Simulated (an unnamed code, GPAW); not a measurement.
# Accuracy in the optics of BeI2 (model structure)

Aim: to see which settings the spectrum of BeI2 (model structure) depends on. The structure is a model built here, which may or may not match a known phase. The cell is first relaxed with the unnamed code.

Method: DFT, PBE, plane-wave PAW (GPAW data sets), scalar-relativistic, RPA, optical limit, in GPAW 26.7.0.

**1. Starting point**

The cell holds 3 atoms: 2 I and 1 Be. Cell: a = 3.740 Å, b = 3.740 Å, c = 30.015 Å, α = 90.0°, β = 90.0°, γ = 120.0°. All Mg replaced by Be in a single layer of MgI2. Vacuum lies along c. The height across the vacuum is the one that the program set for its solve, not the one typed.

Structure file:

```cif
data_structure
_symmetry_space_group_name_H-M 'P 1'
_symmetry_Int_Tables_number 1
_cell_length_a 3.7398
_cell_length_b 3.7398
_cell_length_c 30.0150
_cell_angle_alpha 90.000
_cell_angle_beta 90.000
_cell_angle_gamma 120.000
_cell_volume 363.56
loop_
_atom_site_label
_atom_site_type_symbol
_atom_site_fract_x
_atom_site_fract_y
_atom_site_fract_z
_atom_site_occupancy
I1 I 0.00000 0.00000 0.37560 1
I2 I 0.66667 0.33333 0.27207 1
Be3 Be 0.33333 0.66667 0.32384 1
```

**2. Relaxation**

Spectra hang on bond lengths, so the cell is first brought to its minimum.

This step: DFT, PBE, plane-wave PAW, default files, scalar-relativistic, relaxation (unnamed code).

File input.yaml:

```yaml
crystal:
  lattice:
    - [3.73983294, 0.0, 0.0]
    - [-1.86991647, 3.23879033, 0.0]
    - [0.0, 0.0, 19.44]
  atoms:
    - { symbol: I, position: [0.0, 0.0, 0.57992526] }
    - { symbol: I, position: [0.66666667, 0.33333333, 0.42007474] }
    - { symbol: Be, position: [0.33333333, 0.66666667, 0.5] }
  periodic: [true, true, false]
kpoints:
  mp_grid: { grid: [7, 7, 1] }
scf:
  occupations: { method: fermi_dirac, width: 0.05 }
hamiltonian:
  xc: pbe
output:
  forces: true
  stress: true
relax:
  f_tol: 0.02
  max_steps: 50
  cell: {}
```

Started as:

```sh
$ dft run input.yaml --threads 1 --pin off --max-ram 4096MiB --backend cpu --events-out ev --progress --plain --runs-dir out
```

Numbers of over 12 decimals in the logs are rounded to 6 here.

Log:

```text
[...]
F+E_penalty+E_count = -15119.45698985 eV   max|allowed force component| = 1.339e-3 eV/Å   (the final SCF, on the basis selected at the relaxed cell)
  cell:  # Å, volume = 385.0541 Å³
    - [3.848810, 0.0, 0]
    - [-1.924405, 3.333167, 0]
    - [0, 0, 30.0149882176]
  atoms:
    - { symbol: I, position: [0, 0, 0.374251] }
    - { symbol: I, position: [0.666667, 0.333333, 0.273425] }
    - { symbol: Be, position: [0.333333, 0.666667, 0.323838] }
[key lines of the parts left out:]
SCF converged after 8 iterations
Free energy (F): -15119.456990 eV
Fermi energy:    -4.535060 eV
P = ½ c Tr σ = 0.0211 N/m
```

Run time: 21 s. Hardware: 1 thread of Arm Neoverse V2, shared host; peak memory 0.51 GiB.

With the open boundary the program solves in a cell lengthened to 30.0 Å along the normal; volumes below are of that cell.

Step by step:

```
step  energy less that of the first step (eV)  largest force component (eV/Å)  volume (Å³)
   1                                   0.0000                          0.1827       363.56
   2                                   0.1533                          1.4025       386.58
   3                                  -0.0372                          0.1396       374.43
   4                                  -0.0486                          0.0394       381.11
   5                                  -0.0503                          0.0013       385.05
  6*                                  -0.0508                          0.0013       385.05
```

Relaxation steps marked * repeat the geometry before them on a plane-wave basis chosen anew for their cell, so energy and pressure can jump there. Relaxation step 2 was tried and not accepted.

Forces are held to the 12 operations that the run works with; a distortion that breaks them can't arise in this run.

```
cell as run  before  after  change
      a (Å)   3.740  3.849  +2.9 %
      b (Å)   3.740  3.849  +2.9 %
```

The atoms that moved most (Å, along periodic axes as changes of fractional coordinates times the final cell, across vacuum about the mean position):

```
atom     dx     dy      dz  length
  I1  0.000  0.000  -0.041   0.041
  I2  0.000  0.000   0.041   0.041
```

The relaxed structure:

```cif
data_structure
_symmetry_space_group_name_H-M 'P 1'
_symmetry_Int_Tables_number 1
_cell_length_a 3.8488
_cell_length_b 3.8488
_cell_length_c 30.0150
_cell_angle_alpha 90.000
_cell_angle_beta 90.000
_cell_angle_gamma 120.000
_cell_volume 385.05
loop_
_atom_site_label
_atom_site_type_symbol
_atom_site_fract_x
_atom_site_fract_y
_atom_site_fract_z
_atom_site_occupancy
I1 I 0.00000 0.00000 0.37425 1
I2 I 0.66667 0.33333 0.27343 1
Be3 Be 0.33333 0.66667 0.32384 1
```

The relaxation ends with a largest force component of 0.0013 eV/Å.

**3. Ground state**

First the ground state: is it a metal or has it a gap?

This step: DFT, PBE, plane-wave PAW (GPAW data sets), scalar-relativistic, ground state (GPAW 26.7.0).

The cell differs from the one that the last finished run ended in (c 30.015 → 19.440 Å).

File gs.py:

```python
from ase import Atoms
from ase.dft.bandgap import bandgap
from gpaw import GPAW, PW, FermiDirac

atoms = Atoms(['I', 'I', 'Be'],
              cell=[[3.84881016, 0.00000000, 0.00000000],
                    [-1.92440508, 3.33316738, 0.00000000],
                    [0.00000000, 0.00000000, 19.44000000]],
              scaled_positions=[[0.00000000, 0.00000000, 0.57783701],
                                [0.66666667, 0.33333333, 0.42216299],
                                [0.33333333, 0.66666667, 0.50000000]],
              pbc=[True, True, False])
atoms.calc = GPAW(mode=PW(450), xc='PBE', kpts={'size': (7, 7, 1), 'gamma': True},
                  occupations=FermiDirac(0.05), maxiter=150, txt='gs.txt')
print('energy (eV)', atoms.get_potential_energy())
print('Fermi level (eV)', atoms.calc.get_fermi_level())
print('valence electrons', atoms.calc.get_number_of_electrons())
print('gap (eV)', bandgap(atoms.calc, output=None)[0])
print('direct gap (eV)', bandgap(atoms.calc, direct=True, output=None)[0])
atoms.calc.write('gs.gpw')
```

Started as:

```sh
$ OMP_NUM_THREADS=1 python gs.py
```

Log:

```text
__  _  _
 | _ |_)|_||  |
 |__||  | ||/\| - 26.7.0

Versions:
  Python: 3.12.14
  ASE:    3.29.0
  Numpy:  2.5.5
  Scipy:  1.18.1
  Libxc:  7.0.0

Input parameters:
  mode=PW(ecut=450.000000),
  kpts=MonkhorstPack(size=(7, 7, 1), gamma=True),
  maxiter=150,
  occupations=Occupations(name='fermi-dirac', width=0.05, fixmagmom=False),
  xc=XC(name='PBE')

Diagonalizing LCAO Hamiltonian
Converting LCAO to pw mode

       I
[...]
|         10 |         2.175 |     0.000 |
|         11 |         2.175 |     0.000 |

Gap: 2.610 eV
Transition (v -> c):
  (s=0, k=4, n=7, [0.14, 0.00, 0.00]) -> (s=0, k=13, n=8, [0.43, 0.00, 0.00])
Direct/indirect transitions are different
Direct gap: 3.047 eV
Transition at: (s=0, k=13, n=7, [0.43, 0.00, 0.00])
vacuum-level: 3.288  # V

--- standard output ---
energy (eV) -7.586624
Fermi level (eV) -1.132591
valence electrons 16.0
gap (eV) 2.609640
direct gap (eV) 3.046854
[key lines of the parts left out:]
Converged in 9 steps
Free energy:      -7.586624
dipole moment: (-7.707882, -17.318655, 0.000225)  # |e|*Ang
```

Numbers from this step:

- energy: -7.587 eV
- Fermi energy: -1.133 eV
- gap on the k-mesh: 2.610 eV
- direct gap on the mesh: 3.047 eV
- electrons: 16

There is a gap, 2.61 eV on this mesh (points off the mesh can give less), so no carriers' term is needed.

**4. Bands for the response**

At the fixed density, many empty bands are solved on the mesh of the response, since the spectrum sums over them.

This step: DFT, PBE, plane-wave PAW (GPAW data sets), scalar-relativistic, bands at fixed density (GPAW 26.7.0).

File nscf.py:

```python
from ase.dft.bandgap import bandgap
from gpaw import GPAW, FermiDirac

calc = GPAW('gs.gpw').fixed_density(kpts={'size': (16, 16, 1), 'gamma': True}, nbands=27, convergence={'bands': 21},
                                    occupations=FermiDirac(0.001), txt='nscf.txt')
print('gap (eV)', bandgap(calc, output=None)[0])
print('direct gap (eV)', bandgap(calc, direct=True, output=None)[0])
calc.write('full.gpw', mode='all')
```

Started as:

```sh
$ OMP_NUM_THREADS=1 python nscf.py
```

Log:

```text
Diagonalizing LCAO Hamiltonian
Converting LCAO to pw mode
convergence criteria:
- Maximum integral of absolute [eigenst]ate change: 4e-08 eV^2 / valence electron
maximum number of iterations: 150

SCF iterations
|iter     |      energy | eigst |  dens |
|iter:   1||             | +2.13 |       |
|iter:   2||             | +1.16 |       |
|iter:   3||             | +0.01 |       |
[...]
|iter:   7||             | -5.62 |       |
|iter:   8||             | -6.87 |       |
|iter:   9||             | -7.46c|       |
SCF steps: 9
  __  _  _
 | _ |_)|_||  |
 |__||  | ||/\| - 26.7.0

Versions:
  Python: 3.12.14
  ASE:    3.29.0
  Numpy:  2.5.5
  Scipy:  1.18.1
  Libxc:  7.0.0

Input parameters:
  mode=PW(ecut=450.000000),
  convergence={'bands': 21},
  gpts=array([20, 20, 96]),
  kpts=MonkhorstPack(size=(16, 16, 1), gamma=True),
  maxiter=150,
  nbands=27,
  occupations=Occupations(name='fermi-dirac', width=0.001, fixmagmom=False),
  parallel={},
  xc=XC(name='PBE')

--- standard output ---
gap (eV) 2.526956
direct gap (eV) 3.001745
```

Numbers from this step:

```
gap on the k-mesh      : 2.527 eV
direct gap on the mesh : 3.002 eV
```

**5. Dielectric function, RPA**

Local fields let the induced charge screen the field inside the cell, which as a rule lowers ε, most along directions where the density is uneven.

This step: DFT, PBE, plane-wave PAW (GPAW data sets), scalar-relativistic, RPA, optical limit (GPAW 26.7.0).

File df.py:

```python
from gpaw.response.df import DielectricFunction

df = DielectricFunction('full.gpw', frequencies={'type': 'nonlinear', 'domega0': 0.03, 'omega2': 8},
                        ecut=80,
                        eta=0.1,
                        nbands=21,
                        truncation='2D',
                        txt='df.txt')
for direction in ['x', 'z']:
    df.get_polarizability(xc='RPA', direction=direction, filename=f'df_{direction}.csv')
```

Started as:

```sh
$ OMP_NUM_THREADS=1 python df.py
```

Log:

```text
Using integrator: PointIntegrator
NonLinearFrequencyDescriptor(from 0.000 to 23.742 eV, 356 points)
Nonperiodic BCs:  [False False  True]
Using integrator: PointIntegrator
NonLinearFrequencyDescriptor(from 0.000 to 23.742 eV, 356 points)
Nonperiodic BCs:  [False False  True]

Calculating chi0 body with:
    Ground state adapter containing:
    Number of spins: 1
    Number of kpoints: 256
    Number of irreducible kpoints: 73
    Number of completely occupied states: 8
    Number of partially occupied states: 8

    Linear response parametrization:
    q_c: [0.0, 0.0, 0.0]
[...]
Calculating chi0 optical extensions with:
    Ground state adapter containing:
    Number of spins: 1
    Number of kpoints: 256
    Number of irreducible kpoints: 73
    Number of completely occupied states: 8
    Number of partially occupied states: 8

    Linear response parametrization:
    Number of frequency points: 356
    Planewave cutoff: 80.0
    Number of bands: 21
    Number of planewaves: 395
    Broadening (eta): 0.1
Integrating chi0 head and wings.

Symmetries of q_c:
    Direct symmetries (Uq -> q): 2
    Indirect symmetries (TUq -> q): 2
In total 4 allowed symmetries.

73 groups of equivalent kpoints. 71.484375% reduction.

Integral kind: spectral function wings
```

Read-outs, printed or worked out from the files:

```
static polarisability along x : 2.368 Å
strongest absorbance peak     : 4.941 eV
peak absorbance               : 18.35 %
```

The absorbance of the free sheet, E ∥ x has structure finer than the step of the table below, so its rows give means over 0.25 eV, whole bins alone (the curve runs from 0 to 5.42 eV). Peaks (eV: height): 4.934: 18.3.

Values under the direct gap are tails of Lorentzian lines. Table of absorbance of the free sheet, E ∥ x by photon energy; means over each step:

```
photon energy (eV)  absorbance of the free sheet, E ∥ x (%)
              0.25                                   6.3e-4
              0.50                                  0.00239
              0.75                                  0.00545
              1.00                                   0.0100
              1.25                                   0.0164
              1.50                                   0.0250
              1.75                                   0.0368
              2.00                                   0.0530
              2.25                                   0.0760
              2.50                                    0.111
              2.75                                    0.175
              3.00                                    0.375
              3.25                                    0.833
              3.50                                     1.42
              3.75                                     2.09
              4.00                                     2.87
              4.25                                     5.19
              4.50                                     8.18
              4.75                                     12.7
              5.00                                     16.5
              5.25                                     15.3
```

**6. Local-field cutoff, 15 eV**

Local fields come from the short-wavelength part of the response; the cutoff sets how many plane waves describe it.

File df.py:

```python
from gpaw.response.df import DielectricFunction

df = DielectricFunction('full.gpw', frequencies={'type': 'nonlinear', 'domega0': 0.03, 'omega2': 8},
                        ecut=15,
                        eta=0.1,
                        nbands=21,
                        truncation='2D',
                        txt='df.txt')
for direction in ['z']:
    df.get_polarizability(xc='RPA', direction=direction, filename=f'df_{direction}.csv')
```

Started as:

```sh
$ OMP_NUM_THREADS=1 python df.py
```

Log:

```text
Using integrator: PointIntegrator
NonLinearFrequencyDescriptor(from 0.000 to 23.742 eV, 356 points)
Nonperiodic BCs:  [False False  True]
Using integrator: PointIntegrator
NonLinearFrequencyDescriptor(from 0.000 to 23.742 eV, 356 points)
Nonperiodic BCs:  [False False  True]

Calculating chi0 body with:
    Ground state adapter containing:
    Number of spins: 1
    Number of kpoints: 256
    Number of irreducible kpoints: 73
    Number of completely occupied states: 8
    Number of partially occupied states: 8

    Linear response parametrization:
    q_c: [0.0, 0.0, 0.0]
[...]
Calculating chi0 optical extensions with:
    Ground state adapter containing:
    Number of spins: 1
    Number of kpoints: 256
    Number of irreducible kpoints: 73
    Number of completely occupied states: 8
    Number of partially occupied states: 8

    Linear response parametrization:
    Number of frequency points: 356
    Planewave cutoff: 15.0
    Number of bands: 21
    Number of planewaves: 31
    Broadening (eta): 0.1
Integrating chi0 head and wings.

Symmetries of q_c:
    Direct symmetries (Uq -> q): 2
    Indirect symmetries (TUq -> q): 2
In total 4 allowed symmetries.

73 groups of equivalent kpoints. 71.484375% reduction.

Integral kind: spectral function wings
```

The local-field cutoff is low, so local fields may not be converged.

The runs together. Table of Im polarisability per area by photon energy; read off at these points:

```
photon energy (eV)  base run (Å)  local-field cutoff, 15 eV (Å)
               0.0             0                              0
               0.2        7.3e-5                         7.3e-5
               0.4        1.5e-4                         1.4e-4
               0.6        2.2e-4                         2.2e-4
               0.8        2.9e-4                         2.9e-4
               1.0        3.7e-4                         3.7e-4
               1.2        4.5e-4                         4.5e-4
               1.4        5.3e-4                         5.2e-4
               1.6        6.1e-4                         6.1e-4
               1.8        7.0e-4                         6.9e-4
               2.0        7.9e-4                         7.8e-4
               2.2        8.8e-4                         8.7e-4
               2.4        9.8e-4                         9.7e-4
               2.6       0.00109                        0.00107
               2.8       0.00121                        0.00118
               3.0       0.00133                        0.00131
               3.2       0.00150                        0.00145
               3.4       0.00167                        0.00161
               3.6       0.00189                        0.00180
               3.8       0.00222                        0.00206
               4.0       0.00263                        0.00241
               4.2       0.00311                        0.00279
               4.4       0.00362                        0.00334
               4.6       0.00485                        0.00444
               4.8       0.00654                        0.00647
               5.0       0.00877                        0.00904
               5.2        0.0163                         0.0172
               5.4        0.0180                         0.0180
```

**7. Fewer bands**

The geometry of step 5 again, with the band count changed.

How many empty bands does the window need?

File df.py:

```python
from gpaw.response.df import DielectricFunction

df = DielectricFunction('full.gpw', frequencies={'type': 'nonlinear', 'domega0': 0.03, 'omega2': 8},
                        ecut=80,
                        eta=0.1,
                        nbands=12,
                        truncation='2D',
                        txt='df.txt')
for direction in ['x']:
    df.get_polarizability(xc='RPA', direction=direction, filename=f'df_{direction}.csv')
```

Started as:

```sh
$ OMP_NUM_THREADS=1 python df.py
```

Log:

```text
Using integrator: PointIntegrator
NonLinearFrequencyDescriptor(from 0.000 to 19.568 eV, 325 points)
Nonperiodic BCs:  [False False  True]
Using integrator: PointIntegrator
NonLinearFrequencyDescriptor(from 0.000 to 19.568 eV, 325 points)
Nonperiodic BCs:  [False False  True]

Calculating chi0 body with:
    Ground state adapter containing:
    Number of spins: 1
    Number of kpoints: 256
    Number of irreducible kpoints: 73
    Number of completely occupied states: 8
    Number of partially occupied states: 8

    Linear response parametrization:
    q_c: [0.0, 0.0, 0.0]
[...]
Calculating chi0 optical extensions with:
    Ground state adapter containing:
    Number of spins: 1
    Number of kpoints: 256
    Number of irreducible kpoints: 73
    Number of completely occupied states: 8
    Number of partially occupied states: 8

    Linear response parametrization:
    Number of frequency points: 325
    Planewave cutoff: 80.0
    Number of bands: 12
    Number of planewaves: 395
    Broadening (eta): 0.1
Integrating chi0 head and wings.

Symmetries of q_c:
    Direct symmetries (Uq -> q): 2
    Indirect symmetries (TUq -> q): 2
In total 4 allowed symmetries.

73 groups of equivalent kpoints. 71.484375% reduction.

Integral kind: spectral function wings
```

Numbers from this step:

```
static polarisability along x : 2.056 Å
strongest absorbance peak     : 4.944 eV
peak absorbance               : 18.58 %
```

The absorbance of the free sheet has structure finer than the step of the table below, so its rows give means over 0.2 eV, whole bins alone (the curve runs from 0 to 5.42 eV). Peaks (eV: height): base run 4.93: 18.3; fewer bands 4.93: 18.5.

The runs together. Absorbance of the free sheet against photon energy; means over each step:

```
photon energy (eV)  base run (%)  fewer bands (%)
               0.4       0.00152          0.00147
               0.6       0.00343          0.00332
               0.8       0.00621          0.00602
               1.0       0.00998          0.00968
               1.2        0.0149           0.0145
               1.4        0.0212           0.0206
               1.6        0.0292           0.0285
               1.8        0.0396           0.0386
               2.0        0.0529           0.0517
               2.2        0.0705           0.0692
               2.4        0.0946           0.0931
               2.6         0.130            0.129
               2.8         0.194            0.193
               3.0         0.369            0.369
               3.2         0.723            0.726
               3.4          1.15             1.16
               3.6          1.68             1.70
               3.8          2.26             2.28
               4.0          2.81             2.83
               4.2          4.64             4.67
               4.4          6.72             6.75
               4.6          9.76             9.77
               4.8          14.1             14.2
               5.0          16.7             16.9
               5.2          15.3             15.7
```

The static polarisability goes from 2.37 to 2.06 Å.

[end of part 1 of 2]

[Machine, clock and banner lines and Python warnings are left out of the logs.]

[Logs are printed without paths, hosts, clocks, repeated set-up lines and the standing remarks that a program may print on its own settings, such as how far it seeks lower states.]

[Hosts, paths, dates, database ids (printed as entryN), source tags and the programs' standing remarks are cut or masked in the printed files.]
